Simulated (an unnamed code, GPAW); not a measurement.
# Dielectric function and optical constants of RbS3I (model structure)

Aim: the dielectric function of RbS3I (model structure), and the optical constants that follow from it. The cell was made here by substitution or stacking, whether or not such a phase is known. It was built so: All K replaced by Rb and O replaced by S in the R3m structure of KIO3. The cell is first relaxed with the unnamed code.

Calculated with GPAW 26.7.0; DFT, PBE, plane-wave PAW (GPAW data sets), scalar-relativistic, RPA, optical limit.

Most raw output is cut from this account.

**1. Starting point**

Symmetry: R3m, No. 160, trigonal system. The conventional cell has a = 7.755 Å, b = 7.755 Å, c = 9.694 Å, α = 90.00°, β = 90.00°, γ = 120.00°. Nearest to I lie 3 S at 2.19 Å and 7 Rb at 4.73 to 4.79 Å. Rb has 12 S at 3.69 to 4.25 Å and 7 I at 4.73 to 4.79 Å nearest. Nearest to S lie 1 I at 2.19 Å and 4 Rb at 3.69 to 4.25 Å. All K replaced by Rb and O replaced by S in the R3m structure of KIO3. Farther neighbours and most contacts between anions are not listed.

**2. Relaxation**

Spectra hang on bond lengths, so the cell is first brought to its minimum.

This step: DFT, PBE, plane-wave PAW, default files, scalar-relativistic, relaxation (unnamed code).

File input.yaml:

```yaml
crystal:
  lattice:
    - [3.8777219995, 2.2388038403, 3.23131267]
    - [-3.8777219995, 2.2388038403, 3.23131267]
    - [0.0, -4.4776076805, 3.23131267]
  atoms:
    - { symbol: I, position: [0.5, 0.5, 0.5] }
    - { symbol: Rb, position: [0.0093, 0.0093, 0.0093] }
    - { symbol: S, position: [0.1072, 0.5442, 0.5442] }
    - { symbol: S, position: [0.5442, 0.5442, 0.1072] }
    - { symbol: S, position: [0.5442, 0.1072, 0.5442] }
kpoints:
  mp_grid: { grid: [4, 4, 4] }
scf:
  occupations: { method: fermi_dirac, width: 0.05 }
hamiltonian:
  xc: pbe
output:
  forces: true
  stress: true
relax:
  f_tol: 0.02
  max_steps: 50
  cell: {}
```

Command:

```sh
$ dft run input.yaml --threads 1 --pin off --max-ram 4096MiB --backend cpu --events-out ev --progress --plain --runs-dir out
```

Wall time 66 s (1 thread of Arm Neoverse V1, shared host); peak memory 0.37 GiB.

Step by step:

```
step  energy less that of the first step (eV)  largest force component (eV/Å)  pressure (GPa)  volume (Å³)
   1                                   0.0000                          2.6475            5.63       168.32
   2                                  -0.6368                          0.0695           -0.25       172.34
   3                                  -0.6869                          0.0466           -0.19       170.53
   4                                  -0.7682                          0.1337            0.38       164.35
   5                                  -0.7850                          0.1642            0.62       163.31
   6                                  -0.7950                          0.0255            0.13       167.22
   7                                  -0.7960                          0.0170            0.00       168.94
  8*                                  -0.7989                          0.0170            0.04       168.94
   9                                  -0.7997                          0.0137           -0.03       170.78
  10                                  -0.7998                          0.0109            0.00       171.20
 11*                                  -0.7999                          0.0109            0.00       171.20
```

Relaxation steps marked * repeat the geometry before them on a plane-wave basis chosen anew for their cell, so energy and pressure can jump there.

Forces are held to the 6 operations that the run works with; a distortion that breaks them can't arise in this run.

```
     cell as run  before  after   change
           a (Å)   5.522  5.630   +2.0 %
           b (Å)   5.522  5.630   +2.0 %
           c (Å)   5.522  5.630   +2.0 %
           α (°)   89.22  80.04  -10.3 %
           β (°)   89.22  80.04  -10.3 %
           γ (°)   89.22  80.04  -10.3 %
volume (Å³/atom)   33.66  34.24   +1.7 %
```

The atoms that moved most (Å, as changes of fractional coordinates times the final cell):

```
atom      dx      dy      dz  length
  S3  -0.303  -0.175   0.086   0.361
  S5   0.303  -0.175   0.086   0.361
  S4   0.000   0.350   0.086   0.361
  I1   0.000   0.000  -0.194   0.194
 Rb2   0.000   0.000  -0.065   0.065
```

Final coordinates:

```xyz
5
Lattice="3.6203 2.0902 3.7708 -3.6203 2.0902 3.7708 0.0000 -4.1803 3.7708" Properties=species:S:1:pos:R:3 pbc="T T T"
I     0.0000    0.0000    5.4623
Rb    0.0000    0.0000    0.0404
S    -1.8856   -1.0886    4.5947
S     0.0000    2.1773    4.5947
S     1.8856   -1.0886    4.5947
```

The relaxation ends with a largest force component of 0.011 eV/Å and a pressure of 0.00 GPa.

**3. Ground state**

First the ground state: is it a metal or has it a gap?

This step: DFT, PBE, plane-wave PAW (GPAW data sets), scalar-relativistic, ground state (GPAW 26.7.0).

File gs.py:

```python
from ase import Atoms
from ase.dft.bandgap import bandgap
from gpaw import GPAW, PW, FermiDirac

atoms = Atoms(['I', 'Rb', 'S', 'S', 'S'],
              cell=[[3.620273025166, 2.090165605620, 3.770849145800],
                    [-3.620273025166, 2.090165605620, 3.770849145800],
                    [0.000000000000, -4.180331211239, 3.770849145800]],
              scaled_positions=[[0.482853430900, 0.482853430900, 0.482853430900],
                                [0.003569541100, 0.003569541100, 0.003569541100],
                                [0.058937578800, 0.579769724600, 0.579769724600],
                                [0.579769724600, 0.579769724600, 0.058937578800],
                                [0.579769724600, 0.058937578800, 0.579769724600]],
              pbc=[True, True, True])
atoms.calc = GPAW(mode=PW(500), xc='PBE', kpts={'size': (4, 4, 4), 'gamma': True},
                  occupations=FermiDirac(0.05), maxiter=150, txt='gs.txt')
print('energy (eV)', atoms.get_potential_energy())
print('Fermi level (eV)', atoms.calc.get_fermi_level())
print('valence electrons', atoms.calc.get_number_of_electrons())
print('gap (eV)', bandgap(atoms.calc, output=None)[0])
print('direct gap (eV)', bandgap(atoms.calc, direct=True, output=None)[0])
atoms.calc.write('gs.gpw')
```

Command:

```sh
$ OMP_NUM_THREADS=1 python gs.py
```

Read-outs, printed or worked out from the files:

```
energy                 : -14.40 eV
Fermi energy           : 2.203 eV
gap on the k-mesh      : 0.4054 eV
direct gap on the mesh : 0.4054 eV
electrons              : 34
```

There is a gap, 0.41 eV on this mesh (points off the mesh can give less), so no carriers' term is needed.

**4. Bands for the response**

At the fixed density, many empty bands are solved on the mesh of the response, since the spectrum sums over them.

This step: DFT, PBE, plane-wave PAW (GPAW data sets), scalar-relativistic, bands at fixed density (GPAW 26.7.0).

File nscf.py:

```python
from ase.dft.bandgap import bandgap
from gpaw import GPAW, FermiDirac

calc = GPAW('gs.gpw').fixed_density(kpts={'size': (6, 6, 6), 'gamma': True}, nbands=78, convergence={'bands': 72},
                                    occupations=FermiDirac(0.001), txt='nscf.txt')
print('gap (eV)', bandgap(calc, output=None)[0])
print('direct gap (eV)', bandgap(calc, direct=True, output=None)[0])
print('top band over the Fermi level (eV)', min(calc.get_eigenvalues(kpt=k)[71] for k in range(len(calc.get_ibz_k_points()))) - calc.get_fermi_level())
calc.write('full.gpw', mode='all')
```

Command:

```sh
$ OMP_NUM_THREADS=1 python nscf.py
```

**5. Dielectric function, RPA**

Transitions between filled and empty bands, summed over the zone, give the optical response, so mesh, band count and broadening shape it.

The induced potential is part of this response.

This step: DFT, PBE, plane-wave PAW (GPAW data sets), scalar-relativistic, RPA, optical limit (GPAW 26.7.0).

File df.py:

```python
from gpaw.response.df import DielectricFunction

df = DielectricFunction('full.gpw', frequencies={'type': 'nonlinear', 'domega0': 0.03, 'omega2': 8},
                        ecut=60,
                        eta=0.15,
                        nbands=72,
                        txt='df.txt')
for direction in ['x', 'z']:
    df.get_dielectric_function(xc='RPA', direction=direction, filename=f'df_{direction}.csv')
```

Command:

```sh
$ OMP_NUM_THREADS=1 python df.py
```

Numbers from this step:

```
electronic dielectric constant ε∞, mean over x, y and z (by symmetry where fewer were run) : 6.938
```

Some rows of df_x.csv (energy; Re and Im without local fields; Re and Im with them):

```text
0.000000, 10.822558, 0.000000, 8.245171, -0.000000
0.555532, 11.866288, 1.721015, 9.018902, 1.305473
1.143969, 12.123861, 4.579505, 9.074975, 3.204120
1.768324, 9.296937, 8.431652, 7.148621, 5.881162
2.431988, 4.402099, 9.449943, 3.769709, 6.556682
3.138794, 0.818485, 6.315502, 1.033539, 4.600739
3.893091, 0.384758, 3.272645, 1.064675, 2.201143
4.699832, 1.863476, 1.239365, 1.950482, 1.775516
5.564682, 4.503179, 2.437267, 2.909793, 1.508281
6.494155, 4.393095, 5.128856, 3.311340, 2.446444
7.495775, -0.613923, 5.420250, 1.291413, 3.838447
8.578281, -0.895105, 3.435680, 0.886448, 2.752006
9.751884, -0.584799, 1.864936, -0.001358, 2.370200
11.028587, -0.167422, 1.243164, -0.106367, 1.546553
12.422601, -0.026155, 1.250148, 0.271224, 0.966118
13.950874, 0.143361, 0.805329, 0.452297, 0.866480
15.633783, 0.673195, 0.757649, 0.525320, 0.805400
17.496047, 0.397856, 1.103846, 0.486490, 0.638749
19.567954, -0.022410, 0.578850, 0.575951, 0.545511
```

Sum at mesh points, not converged in k; values under the direct gap are tails of Lorentzian lines. Table of Im ε by photon energy; read off at these points:

```
photon energy (eV)  E ∥ x  E ∥ z
               0.0      0      0
               1.0   2.20  0.723
               2.0   6.01   2.21
               2.4   6.56   2.87
               2.5   6.48   2.89
               3.0   5.14   2.16
               4.0   2.04  0.722
               5.0   1.59  0.528
               6.0   1.98   1.86
               7.0   4.11   2.61
               7.4   3.97   3.26
               8.0   3.06   2.27
               9.0   2.79   1.36
              10.0   2.11   1.89
              11.0   1.56   1.88
              12.0   1.03   1.35
              13.0  0.927   1.29
              14.0  0.872   1.24
              15.0  0.820   1.26
              16.0  0.771   1.06
              17.0  0.740  0.813
              18.0  0.623  0.687
              19.0  0.543  0.672
              20.0  0.582  0.709
              21.0  0.484  0.604
```

The reflectivity at normal incidence has structure finer than the step of the table below, so its rows give means over 0.5 eV, whole bins alone (the curve runs from 0 to 21.9 eV). Peaks (eV: height): E ∥ x 2.66: 28.8, 7.67: 21.8, 9.42: 22.0; E ∥ z 1.66: 15.9, 5.82: 11.5, 7.38: 17.2, 9.75: 11.6, 11.48: 11.8, 16.03: 10.1.

Sum at mesh points, not converged in k. The reflectivity at normal incidence by photon energy; means over each step:

```
photon energy (eV)  E ∥ x (%)  E ∥ z (%)
               0.5       24.8       12.9
               1.0       25.6       14.5
               1.5       26.4       15.3
               2.0       27.7       15.1
               2.5       28.5       15.3
               3.0       26.5       11.4
               3.5       21.0       7.11
               4.0       11.8       4.17
               4.5       8.89       4.95
               5.0       8.08       7.41
               5.5       8.79       9.98
               6.0       11.8       11.0
               6.5       14.3       10.3
               7.0       19.9       14.2
               7.5       21.6       16.2
               8.0       19.6       13.0
               8.5       17.4       9.33
               9.0       18.7       6.83
               9.5       21.5       9.62
              10.0       20.4       10.5
              10.5       20.3       10.5
              11.0       20.4       11.5
              11.5       18.7       11.4
              12.0       16.0       9.20
              12.5       11.4       7.50
              13.0       10.5       7.73
              13.5       8.71       7.30
              14.0       8.00       7.04
              14.5       7.28       8.44
              15.0       6.67       9.22
              15.5       6.47       8.93
              16.0       6.53       9.60
              16.5       6.40       7.65
              17.0       6.81       6.95
              17.5       5.97       5.66
              18.0       5.63       4.54
              18.5       5.14       4.74
              19.0       4.62       4.54
              19.5       4.11       4.27
              20.0       4.52       4.70
              20.5       4.83       5.25
              21.0       4.48       5.19
              21.5       4.00       4.04
```

The loss function −Im 1/ε at q → 0 has structure finer than the step of the table below, so its rows give means over 0.5 eV, whole bins alone (the curve runs from 0 to 21.9 eV). Peaks (eV: height): E ∥ x 3.81: 0.369, 12.10: 1.02, 17.28: 1.04, 20.69: 0.999; E ∥ z 3.64: 0.294, 8.70: 0.405, 17.28: 0.942, 21.08: 0.985.

Sum at mesh points, not converged in k; values under the direct gap are tails of Lorentzian lines. The loss function −Im 1/ε at q → 0 by energy loss; means over each step:

```
energy loss (eV)   E ∥ x    E ∥ z
             0.5  0.0138  0.00556
             1.0  0.0319   0.0270
             1.5  0.0572   0.0651
             2.0  0.0860    0.106
             2.5   0.122    0.164
             3.0   0.186    0.266
             3.5   0.301    0.283
             4.0   0.358    0.183
             4.5   0.278   0.0921
             5.0   0.252   0.0613
             5.5   0.155   0.0909
             6.0   0.149    0.149
             6.5   0.146    0.144
             7.0   0.167    0.156
             7.5   0.235    0.254
             8.0   0.306    0.354
             8.5   0.333    0.397
             9.0   0.335    0.336
             9.5   0.376    0.277
            10.0   0.467    0.363
            10.5   0.510    0.367
            11.0   0.629    0.425
            11.5   0.759    0.510
            12.0   0.951    0.591
            12.5   0.953    0.545
            13.0   0.970    0.549
            13.5   0.954    0.581
            14.0   0.920    0.539
            14.5   0.937    0.574
            15.0   0.885    0.650
            15.5   0.882    0.728
            16.0   0.908    0.828
            16.5   0.910    0.903
            17.0   0.983    0.907
            17.5   0.999    0.907
            18.0   0.992    0.799
            18.5   0.973    0.794
            19.0   0.946    0.809
            19.5   0.878    0.774
            20.0   0.907    0.799
            20.5   0.985    0.885
            21.0   0.982    0.964
            21.5   0.938    0.896
```

Sum at mesh points, not converged in k; values under the direct gap are tails of Lorentzian lines. Im ε, E ∥ x against photon energy; read off at these points:

```
photon energy (eV)  without local fields  with local fields
               0.0                     0                  0
               1.0                  3.07               2.20
               2.0                  8.47               6.01
               2.4                  9.48               6.56
               3.0                  7.03               5.14
               4.0                  2.95               2.04
               5.0                  1.22               1.59
               6.0                  3.78               1.98
               7.0                  7.27               4.11
               8.0                  4.22               3.06
               9.0                  2.68               2.79
              10.0                  1.78               2.11
              11.0                  1.24               1.56
              12.0                  1.23               1.03
              13.0                 0.983              0.927
              14.0                 0.792              0.872
              15.0                 0.676              0.820
              16.0                 0.929              0.771
              17.0                 0.987              0.740
              18.0                 0.999              0.623
              19.0                 0.760              0.543
              20.0                 0.440              0.582
              21.0                 0.340              0.484
```

From ε follow the optical constants at some laser and lamp lines:

```
wavelength (nm)   n x    k x  R (%) x   1/α x   n z    k z  R (%) z   1/α z
           1550  2.92  0.376     24.7  328 nm  2.18  0.066     13.8  1.9 µm
            633  2.68  1.108     27.4   45 nm  2.09  0.519     14.8   97 nm
            532  2.47  1.315     28.3   32 nm  2.02  0.678     15.6   62 nm
            450  2.00  1.455     28.0   25 nm  1.71  0.810     14.5   44 nm
            365  1.43  1.260     23.6   23 nm  1.45  0.556      8.1   52 nm
            308  1.33  0.751     11.2   33 nm  1.42  0.249      4.0   98 nm
            193  1.90  0.612     13.5   25 nm  1.75  0.431      9.6   36 nm
```

Below the direct gap, k and the depth come from the tails of the Lorentzian lines, not from transitions.

Rows near the edge hang on the gap, which this functional as a rule makes too small, and phonon-assisted absorption is left out.

**6. Results**

- electronic dielectric constant ε∞, mean over x, y and z (by symmetry where fewer were run) (RPA): 6.94

At this level (PBE, RPA) RbS3I has a mean ε∞ = 6.94 and n = 2.92 at 1550 nm (E ∥ x). The cell grew by 1.7 % in volume. On the mesh the gap is 0.41 eV and the least direct gap 0.41 eV. Local fields change the static value along x from 10.82 to 8.25 (-24 %). The static values by axis are 8.25 (x), 4.32 (z). Excitons and phonon-assisted transitions are missing; PBE gaps are as a rule too small, which pulls the onset down and ε∞ up. Spin-orbit coupling is left out although heavy atoms are present. The sum runs over mesh points 0.19 Å⁻¹ apart with no interpolation, so peaks are partly noise of the mesh; over so small a direct gap single mesh points weigh heavily, so ε∞, n and their changes from run to run can be far off.

[Machine, clock and banner lines and Python warnings are left out of the logs.]

[Logs are printed without paths, hosts, clocks, repeated set-up lines and the standing remarks that a program may print on its own settings, such as how far it seeks lower states.]

[Hosts, paths, dates, database ids (printed as entryN), source tags and the programs' standing remarks are cut or masked in the printed files.]
